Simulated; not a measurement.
**Preparing ZrBrN (Pmmn) as a host crystal**

Aim: the runs on the perfect crystal ZrBrN (Pmmn) that a defect calculation needs first.

Program: an electronic-structure code. Level of theory: plane-wave PAW DFT, PBEsol; relaxation of the host's cell and atoms; PAW set soft_1, in the first sound run; inputs show where later runs differ. Results are calculated unless marked as measured.

## 1. Set-up

It takes space group Pmmn (No. 59, orthorhombic). The conventional cell has a = 3.620 Å, b = 4.119 Å, c = 9.022 Å, α = 90.00°, β = 90.00°, γ = 90.00°. Nearest to Zr lie 4 N at 2.15 Å and 2 Br at 2.77 Å. Nearest to Br lie 2 Zr at 2.77 Å. Nearest to N lie 4 Zr at 2.15 Å. Farther neighbours and most contacts between anions are not listed.

## 2. Host cell relaxation

Lattice and positions are set free, within the symmetry that the program keeps.

The input, cell/input.yaml:

```yaml
crystal:
  lattice:
    - [3.6197378, 0.0, 0.0]
    - [0.0, 4.1192917, 0.0]
    - [0.0, 0.0, 9.0223869]
  atoms:
    - { symbol: Zr, position: [0.0, 0.5, 0.0980058] }
    - { symbol: Zr, position: [0.5, 0.0, 0.9019942] }
    - { symbol: Br, position: [0.0, 0.0, 0.67014032] }
    - { symbol: Br, position: [0.5, 0.5, 0.32985968] }
    - { symbol: "N", position: [0.0, 0.0, 0.03051221] }
    - { symbol: "N", position: [0.5, 0.5, 0.96948779] }
basis:
  ecutwfc: 420
  xc_grid: 2
hamiltonian:
  xc: pbesol
  pseudopotentials: { kind: paw, paw: { folder: soft_1 }, xc_functional: pbe }
kpoints:
  mp_grid: { grid: [8, 7, 3] }
scf:
  occupations: { method: fixed }
  max_iter: 100
relax:
  f_tol: 0.005
  max_steps: 60
  cell: {}
output:
  forces: true
  stress: true
checkpoint:
  write: "../cell.run"
  compress: false
  write_wavefunctions: false
  write_every: 100000
```

Command:

```
> dft run input.yaml --threads 4 --pin off --max-ram 17899MiB --backend cpu --events-out ev --progress --plain --runs-dir out
```

Numbers of over 12 decimals in the logs are rounded to 6 here.

The program printed:

```text
[... repeated set-up lines and file paths are left out, and long positions are rounded to six places ...]
Engine: dft, aarch64-unknown-linux-gnu
Pseudopotentials: kind: paw
Pseudopotential: Zr, paw, valence charge 12, recommended cutoff 420 eV (normal), soft_1/Zr.paw
Pseudopotential: Br, paw, valence charge 7, recommended cutoff 420 eV (normal), soft_1/Br.paw
Pseudopotential: N, paw, valence charge 5, recommended cutoff 420 eV (normal), soft_1/N.paw
Functional definition: PBEsol
  exchange = pbesol_x
  correlation = pbesol_c
Crystal: 6 atoms, lattice volume = 134.531 Å³
Basis set: ecut = 420 eV, 2623 PW (Γ), exchange–correlation on 50×60×128 points (8 copies of the dense FFT grid, shifted against one another)
Bands: 30, of which v1, the nominal top of the filled ones, is band 24 counted from 1 (23 counted from 0)
Symmetry: 8 space group operations
Space group: Pmmn (ITA 59), of the structure as read, at distance tolerance 5.1e-5 Å
k-points: 40 of 168
Non-local potential: Zr, projectors of the file, l = 0: 3, l = 1: 2, l = 2: 2, l = 3: 1
Non-local potential: Br, projectors of the file, l = 0: 2, l = 1: 2, l = 2: 2
Non-local potential: N, projectors of the file, l = 0: 2, l = 1: 2, l = 2: 1
PAW form: soft (Blöchl's): semilocal exchange-correlation on the pseudo side does not see the compensation charge
PAW frozen core: Zr, regenerated for the run's functional, and the local potential with it (the file was generated under x = pbe(κ = 0.804, μ = 0.219515), c = pbe(β = 0.066725))
PAW frozen core: Br, regenerated for the run's functional, and the local potential with it (the file was generated under x = pbe(κ = 0.804, μ = 0.219515), c = pbe(β = 0.066725))
PAW frozen core: N, regenerated for the run's functional, and the local potential with it (the file was generated under x = pbe(κ = 0.804, μ = 0.219515), c = pbe(β = 0.066725))
PAW one-centre angular grid: Zr, 590 points (default); XC on 64 Gauss nodes
PAW one-centre angular grid: Br, 110 points (default); XC on 64 Gauss nodes
PAW one-centre angular grid: N, 110 points (default); XC on 64 Gauss nodes
Initial density: superposition of atomic densities (chi_scale 0.1, normalization cell, long waves kept (reshape's long-wave potential 0.79 eV rms))
Initial wavefunctions: pseudopotential atomic-orbital guess
Functional: x = pbesol(κ = 0.804, μ = 0.123457), c = pbesol(β = 0.046)
SCF iter   1: F=—  HF=-14513.413717 eV  |F-HF|=—  |Δ(HF+E_count)|=         —  Δρ=1.47e-1  dr2=1.97e2  ethr=3.10e-3  ⟨swp⟩=5.2  Hψ=4922  notcnv=0  defer=117
preconditioner: auto → Resta (q_TF=auto, 2.298 Å⁻¹)  ε∞=8.0  [insulator: Δε(μ)=0.031 eV  Ē_g=6.409 eV  n_scr=26 (ndim 8)  ℏωp=16.9 eV  f_vac=0.061  ε∞_Penn≈8.0]
SCF iter   2: F=—  HF=-14499.188359 eV  |F-HF|=—  |Δ(HF+E_count)|=    1.42e1  Δρ=5.74e-2  dr2=4.98e0  ethr=3.10e-3  ⟨swp⟩=4.0  Hψ=3357  notcnv=0  defer=99
SCF iter   3: F=—  HF=-14497.871633 eV  |F-HF|=—  |Δ(HF+E_count)|=    1.32e0  Δρ=3.06e-2  dr2=1.44e0  ethr=3.10e-3  ⟨swp⟩=2.1  Hψ=2071  notcnv=0  defer=72
automatic band count: iteration 3 solves 29 bands in place of 30: the levels show a gap, and the empty bands left out lie too high to hold charge; the band table lists the bands solved (type scf.n_extra_bands for more)
SCF iter   4: F=—  HF=-14497.477394 eV  |F-HF|=—  |Δ(HF+E_count)|=   3.94e-1  Δρ=7.81e-3  dr2=2.92e-1  ethr=3.00e-3  ⟨swp⟩=2.1  Hψ=2240  notcnv=0  defer=35
automatic band count: iteration 4 solves 28 bands in place of 29: the levels show a gap, and the empty bands left out lie too high to hold charge; the band table lists the bands solved (type scf.n_extra_bands for more)
SCF iter   5: F=—  HF=-14497.450022 eV  |F-HF|=—  |Δ(HF+E_count)|=   2.74e-2  Δρ=5.53e-3  dr2=1.21e-1  ethr=6.09e-4  ⟨swp⟩=2.0  Hψ=1671  notcnv=0  defer=78
SCF iter   6: F=—  HF=-14497.435701 eV  |F-HF|=—  |Δ(HF+E_count)|=   1.43e-2  Δρ=1.91e-3  dr2=2.45e-2  ethr=2.53e-4  ⟨swp⟩=2.0  Hψ=1637  notcnv=0  defer=78
SCF iter   7: F=—  HF=-14497.433219 eV  |F-HF|=—  |Δ(HF+E_count)|=   2.48e-3  Δρ=6.26e-4  dr2=2.99e-3  ethr=5.11e-5  ⟨swp⟩=2.9  Hψ=1788  notcnv=0  defer=80
SCF iter   8: F=—  HF=-14497.432895 eV  |F-HF|=—  |Δ(HF+E_count)|=   3.24e-4  Δρ=2.09e-4  dr2=3.22e-4  ethr=6.24e-6  ⟨swp⟩=2.0  Hψ=1523  notcnv=0  defer=80
SCF iter   9: F=—  HF=-14497.432855 eV  |F-HF|=—  |Δ(HF+E_count)|=   4.01e-5  Δρ=5.00e-5  dr2=1.90e-5  ethr=6.71e-7  ⟨swp⟩=2.0  Hψ=1502  notcnv=0  defer=79
SCF iter  10: F=—  HF=-14497.432864 eV  |F-HF|=—  |Δ(HF+E_count)|=   9.42e-6  Δρ=8.32e-6  dr2=1.41e-7  ethr=3.95e-8  ⟨swp⟩=2.0  Hψ=1648  notcnv=0  defer=62
SCF iter  11: F=-14497.432865 eV  HF=-14497.432865 eV  |F-HF|=7.40e-9  |Δ(HF+E_count)|=   3.34e-7  Δρ=2.20e-6  dr2=1.09e-8  ethr=2.08e-10  ⟨swp⟩=5.0  Hψ=4613  notcnv=0
SCF 1 converged in 11 iterations: F = -14497.432865 eV  dr2 = 1.09e-8
  greatest PAW one-centre occupation: 0.996 electrons in one spin orbital (limit 2), on the Zr atom at site 1 (counted from 0), in its partial waves of l = 0
relax step   1: F+E_penalty+E_count = -14497.43286478 eV  Δ(F+E_penalty+E_count) = +0.000e0 eV  max|allowed force component| = 2.338e-1 eV/Å  Δτ_max = 0.0000 Å  P = -2.142 GPa  Ω = 134.531 Å³  (11 SCF iters, dr2 threshold 1.00e-7 eV, accepted)
[... the SCF cycles and remarks between the steps are left out from here to the last step ...]
relax step   2: F+E_penalty+E_count = -14497.44880989 eV  Δ(F+E_penalty+E_count) = -1.595e-2 eV  max|allowed force component| = 1.419e-1 eV/Å  Δτ_max = 0.0445 Å  P = +0.985 GPa  Ω = 132.285 Å³  energy of the carried Pulay correction = +1.174e-3 eV  (6 SCF iters, dr2 threshold 6.00e-7 eV, accepted)
relax step   3: F+E_penalty+E_count = -14497.45360631 eV  Δ(F+E_penalty+E_count) = -4.796e-3 eV  max|allowed force component| = 1.855e-2 eV/Å  Δτ_max = 0.0281 Å  P = -0.021 GPa  Ω = 132.465 Å³  energy of the carried Pulay correction = +1.079e-3 eV  (6 SCF iters, dr2 threshold 6.00e-7 eV, accepted)
relax step   4: F+E_penalty+E_count = -14497.45364721 eV  Δ(F+E_penalty+E_count) = -4.090e-5 eV  max|allowed force component| = 6.593e-3 eV/Å  Δτ_max = 0.0059 Å  P = -0.037 GPa  Ω = 132.711 Å³  energy of the carried Pulay correction = +9.495e-4 eV  (6 SCF iters, dr2 threshold 5.83e-8 eV, accepted)
relax step   5: F+E_penalty+E_count = -14497.45369075 eV  Δ(F+E_penalty+E_count) = -4.354e-5 eV  max|allowed force component| = 6.848e-4 eV/Å  Δτ_max = 0.0007 Å  P = -0.000 GPa  Ω = 132.662 Å³  energy of the carried Pulay correction = +9.754e-4 eV  (5 SCF iters, dr2 threshold 1.24e-8 eV, accepted)
Basis set: ecut = 420 eV, 2585 PW (Γ), exchange–correlation on 48×60×128 points (8 copies of the dense FFT grid, shifted against one another)
Initial wavefunctions: pseudopotential atomic-orbital guess (no wavefunctions were taken with the density)
iter 1 solved again at ethr=5.31e-8 eV; its pass at ethr=3.10e-3 eV (dr2=2.55e-5 eV) is discarded
SCF iter   1: F=—  HF=-14497.452777 eV  |F-HF|=—  |Δ(HF+E_count)|=         —  Δρ=3.36e-5  dr2=2.00e-7  ethr=5.31e-8  ⟨swp⟩=4.0  Hψ=8352  notcnv=0  defer=160
SCF iter   2: F=—  HF=-14497.452790 eV  |F-HF|=—  |Δ(HF+E_count)|=   1.25e-5  Δρ=1.73e-5  dr2=6.41e-8  ethr=4.16e-10  ⟨swp⟩=2.0  Hψ=1697  notcnv=0  defer=145
SCF iter   3: F=—  HF=-14497.452790 eV  |F-HF|=—  |Δ(HF+E_count)|=   1.05e-7  Δρ=6.33e-6  dr2=9.22e-9  ethr=1.34e-10  ⟨swp⟩=2.0  Hψ=1648  notcnv=0  defer=145
SCF iter   4: F=—  HF=-14497.452790 eV  |F-HF|=—  |Δ(HF+E_count)|=   1.54e-8  Δρ=4.03e-7  dr2=2.31e-10  ethr=1.92e-11  ⟨swp⟩=2.0  Hψ=1681  notcnv=0  defer=145
SCF iter   5: F=-14497.452790 eV  HF=-14497.452790 eV  |F-HF|=1.46e-11  |Δ(HF+E_count)|=  1.06e-10  Δρ=1.22e-7  dr2=4.37e-11  ethr=1.00e-12  ⟨swp⟩=5.0  Hψ=4595  notcnv=0
SCF 6 converged in 5 iterations: F = -14497.452790 eV  dr2 = 4.37e-11
relax step   6: F+E_penalty+E_count = -14497.45278976 eV  Δ(F+E_penalty+E_count) = +9.010e-4 eV  max|allowed force component| = 6.538e-4 eV/Å  Δτ_max = 0.0000 Å  P = -0.012 GPa  Ω = 132.662 Å³  stress off target by 1.84e-2 GPa  SCF on the basis re-selected at this cell (its energy is not comparable with the rows above)  (5 SCF iters)
basis re-selected at this cell: Δ(F+E_penalty+E_count) = +9.010e-4 eV, ΔP = -0.012 GPa vs the last step (what re-selecting the basis moved, of the pressure what is left beyond the Pulay correction that the steps carried, after the strain that the cell walked [...]
SCF converged after 5 iterations
Free energy (F): -14497.452790 eV
Harris-Foulkes:  -14497.452790 eV  (|F-HF|=1.46e-11)
Internal energy: -14497.452790 eV  (E = F + TS)
E sigma→0 (E₀):  -14497.452790 eV
Fermi energy:    5.936977 eV
--- Per-component energies (eV) ---
  E_band       = -388.663300
  E_kinetic    = 1153.532671
  E_local      = -4760.754188  (includes V_loc(G=0)·N_el)
  E_nonlocal   = 323.628207
  E_hartree    = 1935.371295
  E_xc         = -816.635508
  E_vxc        = -734.917149  (∫ρ·V_xc dr)
  E_paw        = -10602.967324  (= ΣΔE_a)
  E_vpaw       = -240.896745  (= ΣTr[D̂ρ^β])
  E_aug_tail   = 0.001609  (compensation charges beyond the density's cutoff)
  E_ewald      = -1730.201734
  E_core_change = 0.572181  (= ΣΔE_core)
  E_smearing   = -0.000000  (= −TS)
  E_closure    = -0.000000  (closes the sum)
  Σ components = -14497.452790   (vs F -14497.452790, Δ=0.00e0)
--- Forces (eV/Å), atoms counted from 1 ---
  atom   1  Zr     0.00000000    -0.00000000    -0.00012960
  atom   2  Zr    -0.00000000     0.00000000     0.00012960
  atom   3  Br    -0.00000000     0.00000000    -0.00005658
  atom   4  Br     0.00000000     0.00000000     0.00005658
  atom   5  N      0.00000000     0.00000000    -0.00065377
  atom   6  N     -0.00000000     0.00000000     0.00065377
  max |Σ_I F_I| component: 2.17e-19 eV/Å
--- Stress (GPa, compression-positive) ---
       -0.018370       0.000000      -0.000000
        0.000000      -0.010438      -0.000000
       -0.000000      -0.000000      -0.006546
  P = ⅓ Tr σ = -0.0118 GPa (-0.118 kbar)
--- Relaxed structure (5 steps of the walk, 5 accepted, 1 SCFs on fresh bases) ---
  F+E_penalty+E_count = -14497.45278976 eV   max|allowed force component| = 6.538e-4 eV/Å   (the final SCF, on the basis selected at the relaxed cell)
  cell:  # Å, volume = 132.6619 Å³
    - [3.586537, 0, 0]
    - [0, 4.101775, 0]
    - [0, 0, 9.017765]
  atoms:
    - { symbol: Zr, position: [0, 0.500000, 0.097030] }
    - { symbol: Zr, position: [0.5, 0, 0.902970] }
    - { symbol: Br, position: [0, 0, 0.672561] }
    - { symbol: Br, position: [0.5, 0.500000, 0.327439] }
    - { symbol: N, position: [0, 0, 0.031345] }
    - { symbol: N, position: [0.5, 0.500000, 0.968655] }
```

Run time: 10 s. Hardware: 4 threads of Arm Neoverse V2, shared host; peak memory 0.52 GiB; 38 s of CPU time.

The steps of the relaxation:

```csv
step,energy less that of the first step (eV),largest force component (eV/Å),pressure (GPa),volume (Å³)
1,0.0000,0.2338,-2.14,134.53
2,-0.0159,0.1419,0.98,132.29
3,-0.0207,0.0185,-0.02,132.47
4,-0.0208,0.0066,-0.04,132.71
5,-0.0208,0.0007,0.00,132.66
6*,-0.0199,0.0007,-0.01,132.66
```

Relaxation steps marked * repeat the geometry before them on a plane-wave basis chosen anew for their cell, so energy and pressure can jump there.

The run keeps the 8 symmetry operations that it works with, so distortions that break them were not tested.

```csv
"conventional cell, symmetrised",before,after,change
a (Å),3.620,3.587,-0.9 %
b (Å),4.119,4.102,-0.4 %
c (Å),9.022,9.018,-0.1 %
volume (Å³/atom),22.42,22.11,-1.4 %
```

The atoms that moved most (Å, as changes of fractional coordinates times the final cell):

```csv
atom,dx,dy,dz,length
Br3,0.000,0.000,0.022,0.022
Br4,0.000,0.000,-0.022,0.022
Zr1,0.000,0.000,-0.009,0.009
Zr2,0.000,0.000,0.009,0.009
N6,0.000,0.000,-0.008,0.008
N5,0.000,0.000,0.008,0.008
```

The relaxed structure:

```xyz
6
Lattice="3.5865 0.0000 0.0000 0.0000 4.1018 0.0000 0.0000 0.0000 9.0178" Properties=species:S:1:pos:R:3 pbc="T T T"
Zr    0.0000    2.0509    0.8750
Zr    1.7933    0.0000    8.1428
Br    0.0000    0.0000    6.0650
Br    1.7933    2.0509    2.9528
N     0.0000    0.0000    0.2827
N     1.7933    2.0509    8.7351
```

This step gave:

```yaml
pressure: -0.01178 GPa
```

The relaxation ends with a largest force component of 6.5e-4 eV/Å and a pressure of -0.01 GPa.

## 3. Dielectric tensors of the host

The response to a uniform electric field gives the electronic dielectric tensor.

This step: plane-wave PAW DFPT, PBEsol; dielectric tensors, Born charges and zone-centre modes of the host; PAW set soft_1.

The input, eps/input.yaml:

```yaml
crystal:
  lattice:
    - [3.5865367134, 0.0, 0.0]
    - [0.0, 4.1017753466, 0.0]
    - [0.0, 0.0, 9.0177650718]
  atoms:
    - { symbol: Zr, position: [0.0, 0.5, 0.0970296882] }
    - { symbol: Zr, position: [0.5, 0.0, 0.9029703118] }
    - { symbol: Br, position: [0.0, 0.0, 0.6725609043] }
    - { symbol: Br, position: [0.5, 0.5, 0.3274390957] }
    - { symbol: "N", position: [0.0, 0.0, 0.0313448531] }
    - { symbol: "N", position: [0.5, 0.5, 0.9686551469] }
basis:
  ecutwfc: 420
hamiltonian:
  xc: pbesol
  pseudopotentials: { kind: paw, paw: { folder: soft_1 }, xc_functional: pbe }
kpoints:
  mp_grid: { grid: [7, 6, 3] }
scf:
  occupations: { method: fixed }
  max_iter: 100
phonons:
  method: dfpt
  dielectric: true
  rigid_motions: translations
```

The program printed:

```text
[...]
Crystal: 6 atoms, lattice volume = 132.662 Å³
Basis set: ecut = 420 eV, 2585 PW (Γ), exchange–correlation on 48×60×128 points (8 copies of the dense FFT grid, shifted against one another)
Bands: 30, of which v1, the nominal top of the filled ones, is band 24 counted from 1 (23 counted from 0)
Symmetry: 8 space group operations
k-points: 64 of 126 (irreducible under 1 space group operation, time reversal used)
[...]
SCF iter   1: F=—  HF=-14513.821715 eV  |F-HF|=—  |Δ(HF+E_count)|=         —  Δρ=1.49e-1  dr2=1.97e2  ethr=3.10e-3  ⟨swp⟩=5.3  Hψ=7919  notcnv=0  defer=192
[...]
SCF iter  14: F=-14497.452408 eV  HF=-14497.452408 eV  |F-HF|=9.09e-12  |Δ(HF+E_count)|=  5.28e-11  Δρ=1.28e-7  dr2=2.47e-11  ethr=1.00e-12  ⟨swp⟩=6.9  Hψ=9158  notcnv=0
SCF 1 converged in 14 iterations: F = -14497.452408 eV  dr2 = 2.47e-11
[...]
NSCF: frozen V_eff on 6 k-points
DFPT response loops at Γ: preconditioner auto → Resta (q_TF=auto, 2.303 Å⁻¹)  ε∞=5.9 (no band partly filled); β = 1.00, the filter's whole step (`scf.mixing.beta` (0.50) is not read by the response loops at its default; [...]
── the response to a field inside a basis, on 10×8×4 k-points: an SCF that follows is theirs, and a resumed run solves both again ──
Bands: 25, of which v1, the nominal top of the filled ones, is band 24 counted from 1 (23 counted from 0)
k-points: 40 of 320
[...]
Eigensolver: Dense (40 Hₖ)
SCF iter   1: F=—  HF=-14497.435341 eV  |F-HF|=—  |Δ(HF+E_count)|=         —  Δρ=1.35e-4  dr2=6.63e-6  ethr=1.00e-1
[...]
SCF iter   4: F=-14497.435348 eV  HF=-14497.435348 eV  |F-HF|=1.43e-8  |Δ(HF+E_count)|=   3.44e-8  Δρ=4.21e-6  dr2=2.62e-8  ethr=6.85e-10
SCF 1 converged in 4 iterations: F = -14497.435348 eV  dr2 = 2.62e-8
[...]
WARN: field response: ε∞ stands inside a basis, on 10×8×4 points; [...]
SCF converged after 14 iterations
Free energy (F): -14497.452408 eV
[...]
Internal energy: -14497.452408 eV  (E = F + TS)
E sigma→0 (E₀):  -14497.452408 eV
Fermi energy:    5.937063 eV
[...]
--- Band table (eV; the first three rows and the last of 64) ---
[...]
[... further k-points left out ...]
--- Phonons (Γ-DFPT): 9 representative perturbations + reference, on 64 of 126 k-points (Σ response iterations 30) ---
  k mesh reduced under 1 symmetry operation, with k and −k counted as one. Each operation leaves every solved perturbation unchanged. A smaller set is not considered because the run solves the response to a homogeneous field
  ASR residual: 1.779e-4 → 0.000e0 eV/Å²; symmetrization residual: 4.318e-6 eV/Å²
  ASR residual per site (eV/Å²): 6.73e-5 6.73e-5 1.30e-5 1.30e-5 1.78e-4 1.78e-4
  Γ frequencies (cm⁻¹): 0.00 0.00 0.00 44.45 55.56 87.37 111.28 136.58 177.77 196.87 217.71 299.63 386.06 430.76 431.47 583.57 606.72 642.55
  ε∞ (high-frequency dielectric tensor):
        6.813552     0.000000    -0.000000
        0.000000     6.013741     0.000000
       -0.000000     0.000000     3.887208
  ε⁰ (static dielectric tensor: ions relaxed, cell fixed):
       25.679051    -0.000000     0.000000
       -0.000000    16.357460    -0.000000
        0.000000    -0.000000     4.584390
  ε⁰ − ε∞ (ionic part):
       18.865499    -0.000000     0.000000
       -0.000000    10.343719    -0.000000
        0.000000    -0.000000     0.697183
  softest optical mode at Γ: 44.45 cm⁻¹; the repairs (sum rule, projections) moved no ω² at Γ by more than (2.23 cm⁻¹)²
  Born effective charges Z* (e; rows j = field, columns β = displacement):
    site 0:
         6.49100    0.00000   -0.00000
         0.00000    5.64979    0.00000
         0.00000    0.00000    2.25472
    site 1:
         6.49100    0.00000   -0.00000
         0.00000    5.64979    0.00000
         0.00000    0.00000    2.25472
    site 2:
        -1.80436    0.00000   -0.00000
         0.00000   -0.37246   -0.00000
        -0.00000   -0.00000   -0.92887
    site 3:
        -1.80436    0.00000   -0.00000
         0.00000   -0.37246   -0.00000
        -0.00000   -0.00000   -0.92887
    site 4:
        -4.68664   -0.00000    0.00000
        -0.00000   -5.27733   -0.00000
        -0.00000    0.00000   -1.32586
    site 5:
        -4.68664   -0.00000    0.00000
        -0.00000   -5.27733    0.00000
        -0.00000    0.00000   -1.32586
  Z* charge neutrality: 6.602e-3 e pre-enforcement
  solved inside a basis spanned on kpoints, on 10×8×4 k-points, its susceptibility summed on 12×10×4: ε∞ is read to err by 3.4e-2, Z* by 4.6e-2 e (field_mesh: kpoints solves on kpoints); Z* is corrected for what the basis lacks
  optical modes at Γ without the LO–TO term, one row a degenerate level:
      ω (cm⁻¹)  modes    IR ((D/Å)²/amu)
         44.45      1             0.0000
         55.56      1             0.1931
         87.37      1             0.0000
        111.28      1             7.1893
        136.58      1             0.0000
        177.77      1             0.0000
        196.87      1             0.0000
        217.71      1             0.9551
        299.63      1             0.0000
        386.06      1            88.3578
        430.76      1           107.7763
        431.47      1             0.0000
        583.57      1             7.9054
[...]
optical modes at Γ + LO–TO along q̂ = [1.0000, 0.0000, 0.0000]:
      ω (cm⁻¹)  modes    IR ((D/Å)²/amu)
[...]
optical modes at Γ + LO–TO along q̂ = [0.0000, 1.0000, 0.0000]:
      ω (cm⁻¹)  modes    IR ((D/Å)²/amu)
[...]
optical modes at Γ + LO–TO along q̂ = [0.0000, 0.0000, 1.0000]:
      ω (cm⁻¹)  modes    IR ((D/Å)²/amu)
[...]
111.28      1             7.1893
        136.58      1             0.0000
        177.77      1             0.0000
        196.87      1             0.0000
        225.71      1             0.7702
        299.63      1             0.0000
        386.06      1            88.3578
        430.76      1           107.7763
        431.47      1             0.0000
        606.72      1             0.0000
        611.27      1             8.0904
        642.55      1             0.0000
```

Wall time 94 s (4 threads); peak memory 1.4 GiB.

Electronic dielectric tensor:

```
6.81 0.00 0.00
0.00 6.01 0.00
0.00 0.00 3.89
```

Static dielectric tensor:

```
25.68  0.00  0.00
 0.00 16.36  0.00
 0.00  0.00  4.58
```

The principal values of the electronic dielectric tensor are 3.89, 6.01 and 6.81. The principal values of the static dielectric tensor are 4.58, 16.36 and 25.68.

[end of part 1 of 3]

[Logs are printed without paths, hosts, clocks, repeated set-up lines and the standing remarks that a program may print on its own settings, such as how far it seeks lower states.]

[Hosts, paths, dates, database ids (printed as entryN), source tags and the programs' standing remarks are cut or masked in the printed files.]

[Runs of the host that timed out are not shown.]

[For some hosts the program warned that the k-mesh of the response run may be too coarse for force constants and the static dielectric constant; such warnings are not always shown.]
